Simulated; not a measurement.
# The ZnS/CdS superlattice along [001]: levels across the interface, part 2 of 2

Wanted: how the levels line up in the ZnS/CdS superlattice along [001]. Spin–orbit coupling is left out of the bands throughout.

DFT, LDA, plane-wave PAW, scalar-relativistic; PAW set soft_1.

So far: The starting structure; Relaxation; Bands by layer.

### 3. Bands by layer (continued)

Maxima picked by a test of local sharpness, so broad peaks and shoulders can be missing; peaks within 0.45 eV of a curve's cut are left out. Valence peaks, by row:

```csv
photon energy (eV),binding energy (eV),height (% of the maximum within 13 eV),main shell,its share (%)
21.2,7.601,77.94,Cd 4d,82.82
21.2,6.401,53.88,Zn 3d,59.14
21.2,4.301,44.97,S 3p,94.21
21.2,1.651,100,S 3p,97.59
60,12.2,6.729,S 3s,62.03
60,7.601,100,Cd 4d,97.8
60,6.401,38.68,Zn 3d,72.89
1487,12.2,17.71,S 3s,82.16
1487,7.601,100,Cd 4d,96.79
1487,6.351,49.53,Zn 3d,79.71
5950,12.2,55.03,S 3s,89.07
5950,7.601,100,Cd 4d,96.6
5950,4.301,14.14,Cd 5s,44.13
```

The planar mean, electrostatic potential oscillates, so the rows of the table below give means over windows of 0.5 Å about each position, cut where the curve ends. Its maxima inside the range that stand out by 2 % of the span (Å: eV): 0.88: -2.86, 3.36: -2.86, 5.70: -2.85, 6.14: -2.85, 9.07: -1.13, 10.38: -1.06, 11.85: -1.11, 13.31: -1.06, 14.77: -1.08, 16.23: -1.08, 17.70: -1.07, 19.01: -1.14. Its minima: 2.34: -4.45, 4.68: -4.44, 5.85: -2.92, 7.02: -4.41, 9.65: -2.43, 11.12: -2.37, 12.58: -2.42, 14.04: -2.38, 15.50: -2.42, 16.97: -2.37, 18.43: -2.44.

From the valence-band maximum. Table of planar mean, electrostatic potential by z; means over each step:

```csv
z (Å),"planar mean, electrostatic potential (eV)"
0.0,-4.10
0.5,-3.18
1.0,-2.89
1.5,-2.93
2.0,-3.62
2.5,-4.01
3.0,-3.01
3.5,-2.88
4.0,-2.98
4.5,-3.94
5.0,-3.70
5.5,-2.93
6.0,-2.88
6.5,-3.12
7.0,-4.15
7.5,-3.36
8.0,-2.75
8.5,-2.27
9.0,-1.32
9.5,-2.10
10.0,-1.87
10.5,-1.35
11.0,-2.23
11.5,-1.91
12.0,-1.31
12.5,-2.20
13.0,-1.63
13.5,-1.49
14.0,-2.30
14.5,-1.71
15.0,-1.44
15.5,-2.25
16.0,-1.43
16.5,-1.70
17.0,-2.29
17.5,-1.50
18.0,-1.64
18.5,-2.23
19.0,-1.35
19.5,-2.05
20.0,-2.70
20.5,-3.16
```

Shapes are the site's partial DOS without matrix elements, which overweights lines from ligand s bands. Table of intensity by emission energy less the core level's binding energy, zero at the valence-band maximum; read off at these points; values in % of the unpolarised maximum:

```csv
emission energy less the core level's binding energy (eV),Zn L-alpha,S K-beta,"S K-beta, E along x","S K-beta, E along y","S K-beta, E along z","S L2,3"
-14.50,0.589,0.424,0.429,0.429,0.414,4.15
-14.00,0.710,0.486,0.492,0.492,0.475,7.49
-13.50,0.905,0.579,0.585,0.585,0.569,16.9
-13.00,1.24,0.716,0.720,0.721,0.707,43.3
-12.50,1.67,0.857,0.860,0.860,0.850,87.8
-12.00,1.90,0.927,0.931,0.931,0.919,92.0
-11.50,1.83,0.960,0.969,0.970,0.940,44.8
-11.00,1.84,1.05,1.07,1.07,1.02,15.9
-10.50,2.09,1.24,1.27,1.27,1.19,7.11
-10.00,2.60,1.56,1.59,1.59,1.49,4.09
-9.50,3.43,2.10,2.15,2.15,2.00,2.72
-9.00,4.84,3.22,3.29,3.30,3.07,2.02
-8.50,7.43,5.78,5.90,5.91,5.53,1.75
-8.00,12.8,9.77,9.96,9.97,9.38,2.21
-7.50,26.0,12.0,12.3,12.3,11.4,3.82
-7.00,56.9,13.3,14.1,14.1,11.6,4.97
-6.50,94.6,15.3,16.6,16.6,12.8,4.15
-6.33,99.7,15.5,16.7,16.7,13.1,3.99
-6.00,89.8,15.3,16.3,16.3,13.3,3.83
-5.50,50.4,18.8,20.0,20.0,16.5,2.75
-5.00,24.0,29.8,31.4,31.4,26.5,2.88
-4.50,13.5,40.2,41.5,41.5,37.5,4.27
-4.00,8.78,42.5,43.1,43.1,41.3,4.94
-3.50,6.30,45.5,45.8,45.8,45.1,4.44
-3.00,5.05,60.6,60.7,60.8,60.2,3.67
-2.50,4.34,80.7,80.7,80.7,80.5,3.03
-2.00,3.84,95.9,95.8,95.8,96.2,2.39
-1.63,3.50,100.0,99.2,99.2,101,1.91
-1.50,3.37,99.3,98.1,98.1,102,1.73
-1.00,2.79,85.7,82.6,82.6,91.8,1.13
-0.50,2.08,57.2,53.5,53.5,64.5,0.609
0.00,1.41,28.2,25.9,25.9,32.8,0.284
0.50,0.993,12.3,11.4,11.4,14.1,0.175
1.00,0.777,6.44,6.11,6.11,7.09,0.146
```

Broadened DOS, unweighted empty DOS against E, zero at the valence-band maximum; read off at these points:

```csv
E (eV),"broadened DOS, unweighted empty DOS (states/eV/cell)"
-0.93,0
-0.73,0
-0.53,0
-0.33,0
-0.03,0
0.17,0
0.37,2.4e-5
0.57,4.1e-4
0.77,0.00323
0.97,0.0126
1.17,0.0315
1.47,0.115
1.67,0.214
1.87,0.305
2.07,0.407
2.27,0.648
2.47,1.23
2.67,2.19
2.87,3.46
3.17,5.76
3.37,7.11
3.57,8.26
3.77,9.14
3.97,9.91
4.17,10.5
4.37,9.94
4.67,7.99
4.87,7.87
5.07,8.14
5.27,9.04
```

Recipe: projected DOS times atomic cross section and asymmetry factor (linear light, 0° from the polarisation), occupied states only, Fermi edge at 300 K, a Lorentzian width of 0.1 eV growing by 0.05 eV per eV of binding energy, and a resolution of 0.35 eV. Curves are cut 10 eV under the photon energy, above any shell that the free atom's threshold puts out of reach, or at the lower edge of the window: 11.1 eV at 21.2 eV, 15 eV at 60 eV, 15 eV at 1486.7 eV and 15 eV at 5950 eV. A star in tables and legends marks shells that hold the states left over by the projection (1.1 % of the filled ones), a stand-in for orbitals that the files don't project on. Matrix elements of the solid and inelastic losses aren't modelled, nor non-dipole terms, which matter above 3 keV.

Share of each shell in the spectrum's area (%), by photon energy:

```csv
shell,21.2 eV,60 eV,1486.7 eV,5950 eV
Zn 4s,0.1,0.2,0.9,4.1
Zn 3d,8.9,19.1,22.2,6.8
S 3s,0.0,3.7,11.0,31.0
S 3p,71.8,6.6,5.7,3.3
Cd 5s,0.0,0.1,0.9,5.1
Cd 4d,18.9,70.3,59.3,49.5
```

Regions along c: ZnS middle from 2.4 to 6.1 Å, CdS middle from 12.7 to 16.6 Å.

The largest force component on a free atom is 0.004 eV/Å, so the atoms are at rest for these settings too.

### 4. An end member: ZnS

System of this step: ZnS. Symmetry: I-4m2, No. 119, tetragonal system. Conventional cell: a = 4.049 Å, b = 4.049 Å, c = 5.050 Å, α = 90.00°, β = 90.00°, γ = 90.00°. Zn has 4 S at 2.39 Å nearest. Nearest to S lie 4 Zn at 2.39 Å. Farther neighbours and most contacts between anions are not listed.

The pure end member fixes one end of the scale.

Contents of input.yaml:

```yaml
crystal:
  lattice:
    - [4.0487166524, 0.0, 0.0]
    - [0.0, 4.0487166524, 0.0]
    - [0.0, 0.0, 5.050075]
  atoms:
    - { symbol: Zn, position: [0.0, 0.0, 0.0] }
    - { symbol: S, position: [0.5, 0.0, 0.25] }
    - { symbol: Zn, position: [0.5, 0.5, 0.5] }
    - { symbol: S, position: [0.0, 0.5, 0.75] }
kpoints:
  mp_grid: { grid: [8, 8, 6] }
scf:
  occupations: { method: fermi_dirac, width: 0.02 }
  n_extra_bands: 8
hamiltonian:
  xc: lda
  pseudopotentials: { kind: paw, paw: { folder: soft_1 }, xc_functional: pbe }
output:
  forces: true
  stress: true
  write_potential: true
  volumetric_format: []
  dos:
    projected: true
    de: 0.05
    e_range: [-30, 12]
    nscf_kmesh: { grid: [12, 12, 10] }
```

Command:

```console
$ dft run input.yaml --threads 4 --pin off --max-ram 11264MiB --backend cpu --events-out ev --progress --plain --runs-dir out
```

It took 8.2 s on 4 threads of AMD EPYC 7B13 (Zen 3), shared host; peak memory 0.52 GiB; 31 s of CPU time.

Numbers from this step:

- free energy: -8234.5555 eV
- Fermi energy: 5.785 eV
- symmetry operations: 16
- pressure: -7.662 GPa
- gap on the k-mesh: 1.380 eV
- share of occupied states in no projected shell: 0.0107 of the occupied states in the window

The DOS has structure finer than the step of the table below, so its rows give means over 1 eV, whole bins alone (the curve runs from -14.5 to 7.02 eV). Peaks (eV: height): total -11.9: 7.77, -6.4: 39.7, -6.1: 53.0; Zn 3d -6.4: 36.7, -6.1: 52.6; S 3p -6.5: 2.79, -4.8: 2.88, -1.9: 3.85, 3.6: 0.559; S 3s -11.9: 7.08; Zn 4s -12.1: 0.599, -6.5: 0.466, -4.8: 1.34, 3.6: 1.07.

* holds the states left over by the projection beside any projected weight of its own. DOS against E, zero at the valence-band maximum; means over each step; values in states/eV/cell:

```csv
E (eV),total,Zn 3d,S 3p,S 3s,Zn 4s,Zn 4p*
-13,0.470,0.00583,0.00310,0.332,0.127,0
-12,3.53,0.167,0.0158,3.04,0.289,0.00676
-11,0,0,0,0,0,0
-10,0,0,0,0,0,0
-9,0,0,0,0,0,0
-8,0,0,0,0,0,0
-7,1.36,1.22,0.118,1.3e-4,0.0198,0.00143
-6,18.6,17.7,0.700,0.0953,0.145,0.0235
-5,1.67,0.168,1.01,0.0446,0.425,0.0192
-4,1.58,0.208,0.919,0.102,0.329,0.0242
-3,2.01,0.147,1.63,0.0597,0.0993,0.0721
-2,3.60,0.197,3.16,0.0357,0.0677,0.141
-1,2.90,0.159,2.61,0.0125,0.0205,0.0922
0,0.238,0.0141,0.218,8.4e-4,0.00110,0.00414
1,1.5e-4,0,6.4e-6,5.1e-5,9.3e-5,0
2,0.0575,1.9e-4,0.0107,0.0141,0.0313,0.00116
3,1.13,0.00274,0.217,0.0976,0.483,0.331
4,2.75,0.00670,0.505,0.103,0.943,1.19
5,1.84,0.00341,0.272,0.0172,0.399,1.15
6,2.61,0.00342,0.168,0.00881,0.186,2.25
```

This run's widths, added to any smearing of the DOS itself: Gaussian 0.35 eV, Lorentzian 0.05 eV plus 0.05 an eV of depth. The intensity by binding energy, zero at the valence-band maximum; values in % of the maximum within 13 eV:

```csv
binding energy (eV),21.2 eV,150 eV,1486.7 eV,5950 eV,8047.8 eV
-1.0,0.480,0.148,0.175,0.308,0.320
-0.5,0.725,0.185,0.223,0.392,0.405
0.0,2.41,0.342,0.446,0.798,0.805
0.5,17.2,1.55,2.23,4.02,3.92
1.0,37.4,3.19,4.67,8.68,8.55
1.5,44.0,3.77,5.58,10.8,10.8
2.0,42.7,3.77,5.64,11.6,12.0
2.5,34.4,3.30,4.94,10.9,11.6
3.0,23.7,2.73,4.02,9.63,10.6
3.5,10.6,2.07,3.00,8.61,10.2
4.0,14.1,3.08,4.45,13.6,16.5
4.5,23.9,4.99,7.26,23.2,28.5
5.0,16.3,5.91,7.10,15.5,17.7
5.5,18.0,16.8,17.2,19.5,17.6
6.0,79.8,82.0,82.2,83.7,70.4
6.5,75.0,71.8,71.9,72.1,60.1
7.0,13.4,12.7,12.7,13.3,11.4
7.5,4.26,4.00,4.09,4.68,4.21
8.0,2.16,2.00,2.10,2.79,2.68
8.5,1.32,1.21,1.34,2.19,2.26
9.0,0.898,0.830,0.996,2.11,2.32
9.5,0.654,0.621,0.853,2.40,2.79
10.0,0.499,0.510,0.862,3.21,3.88
10.5,0.395,0.478,1.09,5.14,6.36
11.0,-,0.585,1.90,10.6,13.3
11.5,-,1.25,5.44,33.2,41.9
12.0,-,2.56,12.4,78.0,98.6
12.5,-,1.57,7.89,50.7,64.5
13.0,-,0.653,3.07,19.7,25.0
13.5,-,0.317,1.23,7.47,9.46
14.0,-,0.205,0.668,3.81,4.80
```

Maxima picked by a test of local sharpness, so broad peaks and shoulders can be missing; peaks within 0.45 eV of a curve's cut are left out. Valence peaks, by row:

```csv
photon energy (eV),binding energy (eV),height (% of the maximum within 13 eV),main shell,its share (%)
21.2,6.26,100,Zn 3d,88.57
21.2,4.61,25.03,S 3p,85
21.2,1.76,45.75,S 3p,96.75
150,6.21,100,Zn 3d,99.33
1487,12.06,12.52,S 3s,89.36
1487,6.21,100,Zn 3d,98.38
1487,4.71,7.759,Zn 3d,53.77
1487,1.81,5.891,S 3p,69.85
5950,12.06,79.08,S 3s,92.79
5950,6.21,100,Zn 3d,92.72
5950,4.61,24.2,Zn 4s,56.17
5950,1.86,11.9,S 3p,64.47
8048,12.06,100,S 3s,92.47
8048,6.21,83.23,Zn 3d,89.09
8048,4.61,29.67,Zn 4s,64.61
8048,1.86,12.18,S 3p,59.92
```

From the valence-band maximum. Planar mean, electrostatic potential against z:

```csv
z (Å),"planar mean, electrostatic potential (eV)"
0.00,-4.20
0.14,-3.97
0.28,-3.36
0.56,-2.17
0.70,-2.08
0.84,-2.19
0.98,-2.35
1.12,-2.53
1.40,-2.53
1.54,-2.35
1.68,-2.19
1.82,-2.08
1.96,-2.17
2.24,-3.36
2.38,-3.97
2.52,-4.20
2.67,-3.97
2.95,-2.63
3.09,-2.17
3.23,-2.08
3.37,-2.19
3.51,-2.35
3.79,-2.61
3.93,-2.53
4.07,-2.35
4.21,-2.19
4.35,-2.08
4.63,-2.63
4.77,-3.36
4.91,-3.97
```

The spectra weight each projected shell by its atomic cross section (Dirac–Hartree–Slater) and angular factor, for unpolarised light with the analyser at 54.7° from the beam. Broadening, on top of any smearing of the DOS itself: a Gaussian of 0.35 eV and a Lorentzian of 0.05 eV plus 0.05 times the binding energy (full widths), Fermi edge at 300 K. Curves are cut 10 eV under the photon energy, above any shell that the free atom's threshold puts out of reach, or at the lower edge of the window: 10.9 eV at 21.2 eV, 14.5 eV at 150 eV, 14.5 eV at 1486.7 eV, 14.5 eV at 5950 eV and 14.5 eV at 8047.8 eV. Dipole terms alone, which is rough above 3 keV; no background, satellites or final-state effects.

Share of each shell in the spectrum's area (%), by photon energy:

```csv
shell,21.2 eV,150 eV,1486.7 eV,5950 eV,8047.8 eV
Zn 4s,0.1,0.2,2.1,11.5,15.0
Zn 3d,40.9,91.0,76.0,36.8,27.3
S 3s,0.0,2.2,12.6,42.5,49.6
S 3p,58.8,6.6,9.2,8.9,7.8
```

Cross sections used, in Mb an electron:

```csv
shell,21.2 eV,150 eV,1486.7 eV,5950 eV,8047.8 eV
Zn 4s,0.018,0.016,4.0e-4,2.2e-5,1.1e-5
Zn 3d,0.39,0.51,0.0011,5.4e-6,1.5e-6
S 3s,-,0.067,9.8e-4,3.4e-5,1.5e-5
S 3p,1.1,0.071,2.5e-4,2.5e-6,8.4e-7
```

### 5. An end member: CdS

System of this step: CdS. Symmetry: I-4m2, No. 119, tetragonal system. The conventional cell has a = 4.049 Å, b = 4.049 Å, c = 5.951 Å, α = 90.00°, β = 90.00°, γ = 90.00°. Nearest to Cd lie 4 S at 2.51 Å. Nearest to S lie 4 Cd at 2.51 Å. Farther neighbours and most contacts between anions are not listed.

input.yaml, the sections that differ from step 4:

```yaml
crystal:
  lattice:
    - [4.0487166524, 0.0, 0.0]
    - [0.0, 4.0487166524, 0.0]
    - [0.0, 0.0, 5.950975]
  atoms:
    - { symbol: Cd, position: [0.0, 0.0, 0.0] }
    - { symbol: S, position: [0.5, 0.0, 0.25] }
    - { symbol: Cd, position: [0.5, 0.5, 0.5] }
    - { symbol: S, position: [0.0, 0.5, 0.75] }
output:
  forces: true
  stress: true
  write_potential: true
  volumetric_format: []
  dos:
    projected: true
    de: 0.05
    e_range: [-30, 12]
    nscf_kmesh: { grid: [12, 12, 8] }
# kpoints, scf, hamiltonian: as in step 4
```

Elapsed: 10 s, on 4 threads; peak memory 0.57 GiB.

This step gave:

| Item | Value |
| --- | --- |
| free energy | -17977.3872 eV |
| Fermi energy | 7.348 eV |
| pressure | -1.484 GPa |
| gap on the k-mesh | 0.8554 eV |
| share of occupied states in no projected shell | 0.0115 of the occupied states in the window |

Maxima picked by a test of local sharpness, so broad peaks and shoulders can be missing; peaks within 0.45 eV of a curve's cut are left out. Valence peaks, by row:

```csv
photon energy (eV),binding energy (eV),height (% of the maximum within 13 eV),main shell,its share (%)
21.2,7.51,100,Cd 4d,95.73
21.2,4.06,11.63,S 3p,93.12
21.2,1.46,20.77,S 3p,93.35
150,12.01,38.39,S 3s,92.54
150,7.51,100,Cd 4d,92.41
150,4.06,20.53,S 3p,86.01
150,1.46,33.21,S 3p,95.16
1487,12.01,10.85,S 3s,75.74
1487,7.51,100,Cd 4d,99.41
8048,12.06,34.78,S 3s,85.25
8048,7.51,100,Cd 4d,98.61
8048,4.06,8.084,Cd 5s,72.63
9252,12.06,39.78,S 3s,85.33
9252,7.51,100,Cd 4d,98.39
9252,4.06,9.645,Cd 5s,76.02
```

From the valence-band maximum. Planar mean, electrostatic potential against z:

```csv
z (Å),"planar mean, electrostatic potential (eV)"
0.00,-2.31
0.30,-1.77
0.60,-0.843
0.89,-0.923
1.04,-1.40
1.34,-2.11
1.64,-2.11
1.93,-1.40
2.23,-0.683
2.53,-1.28
2.83,-2.16
2.98,-2.31
3.27,-1.77
3.57,-0.843
3.87,-0.923
4.17,-1.87
4.46,-2.17
4.76,-1.87
4.91,-1.40
5.21,-0.683
5.50,-1.28
5.80,-2.16
```

Recipe: projected DOS times atomic cross section and asymmetry factor (unpolarised light, 54.7° from the beam), occupied states only, Fermi edge at 77 K, a Lorentzian width of 0.05 eV growing by 0 eV per eV of binding energy, and a resolution of 0.6 eV. Curves are cut 10 eV under the photon energy, above any shell that the free atom's threshold puts out of reach, or at the lower edge of the window: 11 eV at 21.2 eV, 14 eV at 150 eV, 14 eV at 1486.7 eV, 14 eV at 8047.8 eV and 14 eV at 9251.7 eV. Matrix elements of the solid and inelastic losses aren't modelled, nor non-dipole terms, which matter above 3 keV.

How the area divides among the shells (%):

```csv
shell,21.2 eV,150 eV,1486.7 eV,8047.8 eV,9251.7 eV
Cd 5s,0.0,1.1,1.0,7.2,8.7
Cd 4d,62.9,42.8,88.1,71.0,67.9
S 3s,0.0,14.3,6.3,18.5,20.3
S 3p,36.9,41.7,4.5,2.9,2.8
```

### 6. What came out

**Reading.** No offset is given: the bulk runs kept a spacing along [001] that differs by 6.7 % from that of the relaxed layers, so they aren't the layers' strain state. A full set of core levels wasn't obtained in this session. At 21.2 eV the valence spectrum has its highest listed peaks within 10.7 eV at 1.7 eV (S 3p), 4.3 eV (S 3p), 6.4 eV (Zn 3d) and 7.6 eV (Cd 4d). At 1486.7 eV the valence spectrum has its highest listed peaks within 13 eV at 6.4 eV (Zn 3d) and 7.6 eV (Cd 4d). The shell named is the one with most of the intensity, cross sections included, not always the one with most states there. In the main run, from 1486.7 eV towards hard X-rays the S 3s share grows by 20 points, as its cross section falls more slowly with photon energy than those of the shells it gains on. Semilocal functionals put filled localised shells such as Zn 3d too near the top of the filled states. Spin–orbit coupling is left out, which matters for the heavy atoms here.

[Logs are printed without paths, hosts, clocks, repeated set-up lines and the standing remarks that a program may print on its own settings, such as how far it seeks lower states.]

[Hosts, paths, dates, database ids (printed as entryN), source tags and the programs' standing remarks are cut or masked in the printed files.]

[Maps of the electrostatic potential energy from the program leave out the sawtooth potential of an applied field or a dipole correction, so their vacuum need not be flat; work functions include it.]
